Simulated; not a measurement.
**The gap of Si3N4 (Fd-3m): a ladder of methods and an error budget**

Wanted: the gap of Si3N4 (Fd-3m) by functionals, hybrids and G0W0, carried to the basis limit, with what remains uncertain.

Program: an electronic-structure code. Level of theory: density functionals, hybrids, G0W0, plane waves, PAW. Results are calculated unless marked as measured.

**Experimental background.**

- Gap 4.3 ± 0.25 eV: gap from soft X-ray absorption and emission edges; soft X-ray absorption and emission spectroscopy; powder (earlier literature measurement) (quoted in “Photoluminescence and electronic transitions in cubic silicon nitride”, 2016, pmc:4698759).

Most raw output is cut from this account.

In doubt: masses and optical values from hybrid runs of this build are listed as unsure (step 14), which bears on the screening that GW takes from such a start.

## (1) Starting point

The structure is cubic, space group Fd-3m (No. 227). The conventional cell has a = 7.787 Å, b = 7.787 Å, c = 7.787 Å, α = 90.00°, β = 90.00°, γ = 90.00°. Nearest to Si lie 6 N at 1.89 Å. Nearest to Si lie 4 N at 1.79 Å. Nearest to N lie 4 Si at 1.79 to 1.89 Å. Farther neighbours and most contacts between anions are not listed.

Coordinates:

```cif
data_structure
_symmetry_space_group_name_H-M 'P 1'
_symmetry_Int_Tables_number 1
_cell_length_a 5.5065
_cell_length_b 5.5065
_cell_length_c 5.5065
_cell_angle_alpha 60.000
_cell_angle_beta 60.000
_cell_angle_gamma 60.000
_cell_volume 118.07
loop_
_atom_site_label
_atom_site_type_symbol
_atom_site_fract_x
_atom_site_fract_y
_atom_site_fract_z
_atom_site_occupancy
Si1 Si 0.12500 0.12500 0.62500 1
Si2 Si 0.12500 0.62500 0.12500 1
Si3 Si 0.62500 0.12500 0.12500 1
Si4 Si 0.12500 0.12500 0.12500 1
Si5 Si 0.75000 0.75000 0.75000 1
Si6 Si 0.50000 0.50000 0.50000 1
N7 N 0.36756 0.36756 0.36756 1
N8 N 0.35269 0.88244 0.88244 1
N9 N 0.88244 0.88244 0.35269 1
N10 N 0.88244 0.35269 0.88244 1
N11 N 0.36756 0.36756 0.89731 1
N12 N 0.36756 0.89731 0.36756 1
N13 N 0.88244 0.88244 0.88244 1
N14 N 0.89731 0.36756 0.36756 1
```

The cell and positions are those that the Materials Project relaxed with its own functionals (PBE, PBE+U or r2SCAN), kept fixed. This is not the form that Si3N4 usually takes at ambient conditions. The default PAW set here is soft_2. Its files were made with PBE.

## (2) PBE bands

The cheap functional maps the bands first; the places of the edges decide which points the dearer methods must see.

This step: DFT, PBE, plane waves, PAW.

input.yaml

```yaml
crystal:
  lattice:
    - [0.0, 3.893718, 3.893718]
    - [3.893718, 0.0, 3.893718]
    - [3.893718, 3.893718, 0.0]
  atoms:
    - { symbol: Si, position: [0.125, 0.125, 0.625] }
    - { symbol: Si, position: [0.125, 0.625, 0.125] }
    - { symbol: Si, position: [0.625, 0.125, 0.125] }
    - { symbol: Si, position: [0.125, 0.125, 0.125] }
    - { symbol: Si, position: [0.75, 0.75, 0.75] }
    - { symbol: Si, position: [0.5, 0.5, 0.5] }
    - { symbol: "N", position: [0.367563, 0.367563, 0.367563] }
    - { symbol: "N", position: [0.352689, 0.882437, 0.882437] }
    - { symbol: "N", position: [0.882437, 0.882437, 0.352689] }
    - { symbol: "N", position: [0.882437, 0.352689, 0.882437] }
    - { symbol: "N", position: [0.367563, 0.367563, 0.897311] }
    - { symbol: "N", position: [0.367563, 0.897311, 0.367563] }
    - { symbol: "N", position: [0.882437, 0.882437, 0.882437] }
    - { symbol: "N", position: [0.897311, 0.367563, 0.367563] }
kpoints:
  mp_grid: { grid: [6, 6, 6] }
  band_path:
    path:
      - [[0.0, 0.0, 0.0], [0.5, 0.0, 0.5], [0.625, 0.25, 0.625]]
      - [[0.375, 0.375, 0.75], [0.0, 0.0, 0.0], [0.5, 0.5, 0.5], [0.5, 0.25, 0.75], [0.5, 0.0, 0.5]]
    npoints: 10
hamiltonian:
  xc: pbe
scf:
  occupations: { method: fermi_dirac, width: 0.02 }
  n_extra_bands: 8
output:
  eigenvalues: true
  forces: true
  stress: true
```

The run is started by

```bash
$ dft run input.yaml --threads 24 --pin off --max-ram 82944MiB --backend cuda --events-out ev --progress --plain --runs-dir out --devices 1 --max-vram 78GiB
```

It took 1.1 s on 1 × NVIDIA GB200 (shared by 2 runs) with 24 threads of Arm Neoverse V2, shared host; peak memory 1.1 GiB; 3.3 s of CPU time.

Numbers from this step:

- pressure: 0.1998 GPa
- filled bands: 32
- gap: 3.344 eV
- valence top at: k = (0.000, 0.167, -0.167)
- conduction bottom at: Γ
- least direct gap: 3.385 eV

The gap is indirect, with the least direct gap 0.04 eV higher.

Electronic bands along the path, in eV, zero at the top of the highest nominally filled band:

| point | band 29 | band 30 | band 31 | band 32 | band 33 | band 34 | band 35 | band 36 |
| --- | --- | --- | --- | --- | --- | --- | --- | --- |
| Γ | -0.16 | -0.04 | -0.04 | -0.04 | 3.34 | 3.34 | 3.34 | 4.88 |
| halfway | -0.58 | -0.56 | -0.56 | -0.25 | 4.38 | 4.94 | 4.94 | 5.97 |
| X | -1.10 | -1.10 | -0.43 | -0.43 | 6.63 | 6.63 | 6.95 | 6.95 |
| halfway | -1.28 | -1.16 | -0.60 | -0.35 | 6.61 | 6.65 | 6.95 | 6.97 |
| U | -1.45 | -1.20 | -0.96 | -0.22 | 6.19 | 6.65 | 6.92 | 7.13 |
| jump to K | -1.45 | -1.20 | -0.96 | -0.22 | 6.19 | 6.65 | 6.92 | 7.13 |
| halfway | -0.76 | -0.75 | -0.58 | 0.00 | 4.53 | 4.71 | 4.91 | 6.30 |
| Γ | -0.16 | -0.04 | -0.04 | -0.04 | 3.34 | 3.34 | 3.34 | 4.88 |
| halfway | -0.49 | -0.44 | -0.14 | -0.14 | 4.09 | 4.34 | 4.34 | 5.97 |
| L | -0.47 | -0.47 | -0.34 | -0.34 | 4.92 | 5.77 | 5.77 | 6.24 |
| halfway | -1.23 | -1.13 | -0.41 | -0.34 | 5.65 | 6.24 | 6.32 | 6.87 |
| W | -1.05 | -1.05 | -0.73 | -0.73 | 6.64 | 6.64 | 7.15 | 7.15 |
| halfway | -1.26 | -1.26 | -0.53 | -0.53 | 6.68 | 6.68 | 6.98 | 6.98 |
| X | -1.10 | -1.10 | -0.43 | -0.43 | 6.63 | 6.63 | 6.95 | 6.95 |

## (3) LDA

A second semilocal functional shows how much of the gap hangs on that choice alone.

This step: DFT, LDA, plane waves, PAW.

input.yaml: that of step 2 with these lines changed.

```diff
@@ -24,9 +24,14 @@
     path:
-      - [[0.0, 0.0, 0.0], [0.5, 0.0, 0.5], [0.625, 0.25, 0.625]]
-      - [[0.375, 0.375, 0.75], [0.0, 0.0, 0.0], [0.5, 0.5, 0.5], [0.5, 0.25, 0.75], [0.5, 0.0, 0.5]]
-    npoints: 10
+      - [0.0, 0.0, 0.0]
+      - [0.5, 0.0, 0.5]
+      - [0.625, 0.25, 0.625]
+      - [0.375, 0.375, 0.75]
+      - [0.5, 0.5, 0.5]
+      - [0.5, 0.25, 0.75]
+      - [0.0, 0.1666666667, -0.1666666667]
+    npoints: 1
 hamiltonian:
-  xc: pbe
+  xc: lda
 scf:
-  occupations: { method: fermi_dirac, width: 0.02 }
+  occupations: { method: fixed }
   n_extra_bands: 8
```

Wall time 1.2 s (1 × NVIDIA GB200 (shared by 2 runs) with 24 threads); peak memory 1 GiB; 2.8 s of CPU time.

Numbers from this step:

| Property | Result |
| --- | --- |
| pressure | -11.24 GPa |
| gap | 3.210 eV |
| valence top at | k = (0.000, 0.167, -0.167) |
| conduction bottom at | Γ |
| least direct gap | 3.254 eV |

The gap stands −0.13 eV against PBE.

## (4) PBEsol

This step: DFT, PBEsol, plane waves, PAW.

input.yaml: that of step 3 with these lines changed.

```diff
@@ -33,3 +33,3 @@
 hamiltonian:
-  xc: lda
+  xc: pbesol
 scf:
```

Elapsed: 1 s, on 1 × NVIDIA GB200 (shared by 2 runs) with 24 threads; peak memory 1 GiB; 2.9 s of CPU time.

This step gave:

```
pressure             : -5.094 GPa
gap                  : 3.220 eV
valence top at       : k = (0.000, 0.167, -0.167)
conduction bottom at : Γ
least direct gap     : 3.261 eV
```

The gap stands −0.12 eV against PBE.

## (5) r2SCAN

r2SCAN sits between gradient functionals and hybrids in what it does to gaps, at little more than semilocal cost.

This step: DFT, r2SCAN, plane waves, PAW.

input.yaml: that of step 4 with these lines changed.

```diff
@@ -33,3 +33,3 @@
 hamiltonian:
-  xc: pbesol
+  xc: r2scan
 scf:
```

The job ended after 1.5 s (1 × NVIDIA GB200 (shared by 2 runs) with 24 threads; peak memory 1.1 GiB; 4.2 s of CPU time).

Numbers from this step:

```
pressure             : -6.856 GPa
gap                  : 3.930 eV
valence top at       : k = (0.000, 0.167, -0.167)
conduction bottom at : Γ
least direct gap     : 3.961 eV
```

The gap stands +0.59 eV against PBE.

## (6) HSE06

The screened hybrid is the usual rung above semilocal functionals: a quarter of exact exchange, cut off beyond a few ångström.

This step: DFT, HSE06, plane waves, PAW.

input.yaml: that of step 5 with these lines changed.

```diff
@@ -21,3 +21,3 @@
 kpoints:
-  mp_grid: { grid: [6, 6, 6] }
+  mp_grid: { grid: [4, 4, 4] }
   band_path:
@@ -33,3 +33,3 @@
 hamiltonian:
-  xc: r2scan
+  xc: hse06
 scf:
@@ -39,3 +39 @@
   eigenvalues: true
-  forces: true
-  stress: true
```

Wall time 5.5 s (1 × NVIDIA GB200 (shared by 2 runs) with 24 threads); peak memory 1.4 GiB.

Numbers from this step:

```
gap                  : 4.651 eV
valence top at       : k = (0.000, 0.167, -0.167)
conduction bottom at : Γ
least direct gap     : 4.696 eV
```

The gap stands +1.31 eV against PBE.

## (7) PBE0

PBE0 differs from HSE06 by long-range exchange, so the pair shows what that tail is worth.

This step: DFT, PBE0, plane waves, PAW.

input.yaml: that of step 6 with these lines changed.

```diff
@@ -33,3 +33,3 @@
 hamiltonian:
-  xc: hse06
+  xc: pbe0
 scf:
```

Run time: 5.4 s. Hardware: 1 × NVIDIA GB200 (shared by 2 runs) with 24 threads; peak memory 1.4 GiB; 56 s of CPU time.

This step gave:

```
gap                  : 5.397 eV
valence top at       : k = (0.000, 0.167, -0.167)
conduction bottom at : Γ
least direct gap     : 5.443 eV
```

The gap stands +2.05 eV against PBE.

## (8) DDH-PBE0

Here the share of exact exchange is set once to one over ε∞ of the semilocal ground state, the screening that GW applies at long range.

This step: DFT, dielectric-dependent PBE0 (fraction 1/eps_inf of PBE), plane waves, PAW.

input.yaml: that of step 7 with these lines changed.

```diff
@@ -20,2 +20,3 @@
     - { symbol: "N", position: [0.897311, 0.367563, 0.367563] }
+  host: atoms
 kpoints:
@@ -33,3 +34,6 @@
 hamiltonian:
-  xc: pbe0
+  xc:
+    exchange: pbe
+    correlation: pbe
+    exx: { coeff: inverse_dielectric }
 scf:
```

Run time: 7.3 s. Hardware: 1 × NVIDIA GB200 (shared by 2 runs) with 24 threads; peak memory 1.7 GiB; 74 s of CPU time.

This step gave:

| Property | Result |
| --- | --- |
| gap | 4.883 eV |
| valence top at | k = (0.000, 0.167, -0.167) |
| conduction bottom at | Γ |
| least direct gap | 4.928 eV |
| exact-exchange fraction | 0.1885 |

The gap stands +1.54 eV against PBE; the share of exchange is 0.189, one over an ε∞ of 5.3.

## (9) Dielectric tensor

ε∞ sets how strongly the crystal screens. Perturbation theory gives it with local fields and without a sum over empty bands.

This step: dielectric response by perturbation theory, PBE, plane waves, PAW.

input.yaml: that of step 8 with these lines changed.

```diff
@@ -20,24 +20,8 @@
     - { symbol: "N", position: [0.897311, 0.367563, 0.367563] }
-  host: atoms
 kpoints:
-  mp_grid: { grid: [4, 4, 4] }
-  band_path:
-    path:
-      - [0.0, 0.0, 0.0]
-      - [0.5, 0.0, 0.5]
-      - [0.625, 0.25, 0.625]
-      - [0.375, 0.375, 0.75]
-      - [0.5, 0.5, 0.5]
-      - [0.5, 0.25, 0.75]
-      - [0.0, 0.1666666667, -0.1666666667]
-    npoints: 1
+  mp_grid: { grid: [6, 6, 6] }
 hamiltonian:
-  xc:
-    exchange: pbe
-    correlation: pbe
-    exx: { coeff: inverse_dielectric }
+  xc: pbe
 scf:
   occupations: { method: fixed }
-  n_extra_bands: 8
-output:
-  eigenvalues: true
+dielectric: {}
```

Elapsed: 2.9 s, on 1 × NVIDIA GB200 (shared by 2 runs) with 24 threads; peak memory 1.5 GiB.

One over ε∞ averages 0.19, somewhat under the quarter of exact exchange in PBE0.

High-frequency dielectric tensor:

```
5.30 0.00 0.00
0.00 5.30 0.00
0.00 0.00 5.30
```

## (10) G0W0, 4×4×4 mesh, 89 empty bands, screening to 48 eV

G0W0 replaces the xc potential by the self-energy, built once from these orbitals. Only a window of levels is corrected, while the sums run over the empty bands that the input names.

This step: G0W0 on PBE, plane waves, PAW.

input.yaml: that of step 9 with these lines changed.

```diff
@@ -21,3 +21,3 @@
 kpoints:
-  mp_grid: { grid: [6, 6, 6] }
+  mp_grid: { grid: [4, 4, 4] }
 hamiltonian:
@@ -26,2 +26,7 @@
   occupations: { method: fixed }
-dielectric: {}
+gw:
+  n_empty_bands: 89
+  ecut_chi: 48
+  qp_bands: [v4, c4]
+  qp_kpoints: band_edges
+  screening: { model: contour_deformation }
```

The job ended after 1.8 s (1 × NVIDIA GB200 (shared by 2 runs) with 24 threads; peak memory 1.2 GiB).

Numbers from this step:

| Property | Result |
| --- | --- |
| bands summed | 121 |
| RPA ε∞ on this mesh (eigenvalues) | 5.202, 5.202, 5.202 |
| plane waves in the screening matrix | 89 |
| G0W0 gap on the mesh | 4.341 eV |
| k of the valence top | 0, 0.25, -0.25 |
| k of the conduction bottom | 0, 0, 0 |
| starting gap on the mesh | 3.372 eV |
| least direct G0W0 gap on the computed points | 4.362 eV |

The gap on the mesh goes from 3.37 eV to 4.34 eV, a correction of +0.97 eV. Between the two edge states, bare exchange in place of the xc potential would open the gap by 8.60 eV, and correlation takes back 7.63 eV. The start differs from the 3.34 eV found before because this mesh misses an edge.

## (11) G0W0, 4×4×4 mesh, 252 empty bands, screening to 96 eV

Another rung: the empty bands reach about as high as the screening cutoff, so the two stay in balance.

input.yaml: that of step 10 with these lines changed.

```diff
@@ -27,4 +27,4 @@
 gw:
-  n_empty_bands: 89
-  ecut_chi: 48
+  n_empty_bands: 252
+  ecut_chi: 96
   qp_bands: [v4, c4]
```

Run time: 2.5 s. Hardware: 1 × NVIDIA GB200 (shared by 2 runs) with 24 threads; peak memory 1.3 GiB.

Numbers from this step:

* bands summed: 284
* RPA ε∞ on this mesh (eigenvalues): 5.138, 5.138, 5.138
* plane waves in the screening matrix: 259
* G0W0 gap on the mesh: 4.520 eV
* k of the valence top: 0, 0.25, -0.25
* k of the conduction bottom: 0, 0, 0
* starting gap on the mesh: 3.372 eV
* least direct G0W0 gap on the computed points: 4.540 eV

Against the run with 4×4×4 mesh, 89 empty bands, screening to 48 eV, the gap moves by +0.18 eV.

## (12) G0W0, 4×4×4 mesh, 542 empty bands, screening to 160 eV

input.yaml: that of step 11 with these lines changed.

```diff
@@ -27,4 +27,4 @@
 gw:
-  n_empty_bands: 252
-  ecut_chi: 96
+  n_empty_bands: 542
+  ecut_chi: 160.0
   qp_bands: [v4, c4]
```

The job ended after 6.4 s (1 × NVIDIA GB200 (shared by 2 runs) with 24 threads; peak memory 2 GiB).

Numbers from this step:

* bands summed: 574
* RPA ε∞ on this mesh (eigenvalues): 5.067, 5.067, 5.067
* plane waves in the screening matrix: 537
* q-points in the mesh: 64
* G0W0 gap on the mesh: 4.716 eV
* k of the valence top: 0, 0.25, -0.25
* k of the conduction bottom: 0, 0, 0
* starting gap on the mesh: 3.372 eV
* Z at the valence top: 0.7993
* Z at the conduction bottom: 0.8357
* least direct G0W0 gap on the computed points: 4.738 eV

Against the run with 4×4×4 mesh, 252 empty bands, screening to 96 eV, the gap moves by +0.20 eV.

Limits: finite bands, cutoff and mesh. v1 is the top filled band, c1 the lowest empty one. The levels before and after the correction (eV, zero at the valence-band top of each column):

|  | conduction bottom | valence top |
| --- | --- | --- |
| Kohn-Sham | 3.37 | 0.00 |
| G0W0 | 4.72 | 0.00 |

|  | level | occupation | energy (eV) |
| --- | --- | --- | --- |
| Kohn-Sham | Γ v3-v1 | 2 | -0.012 |
| Kohn-Sham | Γ c1-c3 | 0 | 3.372 |
| Kohn-Sham | (0 0.25 -0.25) v3 | 2 | -0.933 |
| Kohn-Sham | (0 0.25 -0.25) v2 | 2 | -0.844 |
| Kohn-Sham | (0 0.25 -0.25) v1 | 2 | 0.000 |
| Kohn-Sham | (0 0.25 -0.25) c1 | 0 | 5.088 |
| Kohn-Sham | (0 0.25 -0.25) c2 | 0 | 5.595 |
| Kohn-Sham | (0 0.25 -0.25) c3 | 0 | 5.877 |
| G0W0 | Γ v3-v1 | 2 | -0.022 |
| G0W0 | Γ c1-c3 | 0 | 4.716 |
| G0W0 | (0 0.25 -0.25) v3 | 2 | -1.044 |
| G0W0 | (0 0.25 -0.25) v2 | 2 | -0.940 |
| G0W0 | (0 0.25 -0.25) v1 | 2 | 0.000 |
| G0W0 | (0 0.25 -0.25) c1 | 0 | 6.518 |
| G0W0 | (0 0.25 -0.25) c2 | 0 | 7.091 |
| G0W0 | (0 0.25 -0.25) c3 | 0 | 7.343 |

How the two edges are built up, in eV (the quasiparticle level is the starting level plus Σx plus Σc less Vxc):

| run | edge | start | Σx | Σc | Vxc | Z | QP |
| --- | --- | --- | --- | --- | --- | --- | --- |
| 121 bands | valence top | 10.95 | -22.34 | 3.89 | -18.55 | 0.81 | 11.05 |
| 121 bands | conduction bottom | 14.32 | -8.56 | -3.74 | -13.37 | 0.84 | 15.39 |
| 284 bands | valence top | 10.95 | -22.34 | 3.36 | -18.55 | 0.80 | 10.52 |
| 284 bands | conduction bottom | 14.32 | -8.56 | -4.09 | -13.37 | 0.84 | 15.04 |
| 574 bands | valence top | 10.95 | -22.34 | 3.00 | -18.55 | 0.80 | 10.16 |
| 574 bands | conduction bottom | 14.32 | -8.56 | -4.26 | -13.37 | 0.84 | 14.87 |

## (13) G0W0@PBE, 2×2×2 mesh, 252 empty bands, screening to 96 eV

A second mesh at equal bands and cutoff isolates the sampling error. Bands and cutoff differ from the step before, so it is read against an earlier run that matches them.

input.yaml: that of step 12 with these lines changed.

```diff
@@ -21,3 +21,3 @@
 kpoints:
-  mp_grid: { grid: [4, 4, 4] }
+  mp_grid: { grid: [2, 2, 2] }
 hamiltonian:
@@ -27,4 +27,4 @@
 gw:
-  n_empty_bands: 542
-  ecut_chi: 160.0
+  n_empty_bands: 252
+  ecut_chi: 96
   qp_bands: [v4, c4]
```

Run time: 1.5 s. Hardware: 1 × NVIDIA GB200 (shared by 2 runs) with 24 threads; peak memory 1.2 GiB; 3.3 s of CPU time.

This step gave:

```yaml
bands_summed: 284
rpa_eps_infinity_on_this_mesh_eigenvalues: 6.218, 6.218, 6.218
plane_waves_in_the_screening_matrix: 259
g0w0_gap_on_the_mesh: 4.432 eV
k_of_the_valence_top: 0, 0, 0
k_of_the_conduction_bottom: 0, 0, 0
starting_gap_on_the_mesh: 3.334 eV
least_direct_g0w0_gap_on_the_computed_points: 4.432 eV
```

Against the run with 4×4×4 mesh, 252 empty bands, screening to 96 eV, the gap moves by −0.09 eV, while the start moved by −0.04 eV. A band edge is found at another k point on this mesh.

## (14) G0W0@HSE06, 4×4×4 mesh, 252 empty bands, screening to 96 eV

One-shot GW remembers its start. Another functional's orbitals and levels show by how much.

This step: G0W0 on HSE06, plane waves, PAW.

input.yaml: that of step 13 with these lines changed.

```diff
@@ -21,5 +21,5 @@
 kpoints:
-  mp_grid: { grid: [2, 2, 2] }
+  mp_grid: { grid: [4, 4, 4] }
 hamiltonian:
-  xc: pbe
+  xc: hse06
 scf:
```

Elapsed: 11 s, on 1 × NVIDIA GB200 (shared by 2 runs) with 24 threads; peak memory 1.8 GiB.

Numbers from this step:

| Property | Result |
| --- | --- |
| bands summed | 284 |
| RPA ε∞ on this mesh (eigenvalues) | 4.328, 4.328, 4.328 |
| plane waves in the screening matrix | 259 |
| G0W0 gap on the mesh | 5.056 eV |
| k of the valence top | 0, 0.25, -0.25 |
| k of the conduction bottom | 0, 0, 0 |
| starting gap on the mesh | 4.681 eV |
| least direct G0W0 gap on the computed points | 5.074 eV |

Against the run with 4×4×4 mesh, 252 empty bands, screening to 96 eV on PBE, the gap moves by +0.54 eV, while the start moved by +1.31 eV.

[end of part 1 of 2]

[Paths, hosts, dates, memory and timing lines, banners, echoed tables and standing remarks are left out of the program output.]

[Logs are printed without paths, hosts, clocks, repeated set-up lines and the standing remarks that a program may print on its own settings, such as how far it seeks lower states.]

[Runs of the session that timed out or met a known fault of the program may be left out.]

[Cells called generated may have been cut or substituted from an entry of the Crystallography Open Database or the Materials Project.]

[Hosts, paths, dates, database ids (printed as entryN), source tags and the programs' standing remarks are cut or masked in the printed files.]
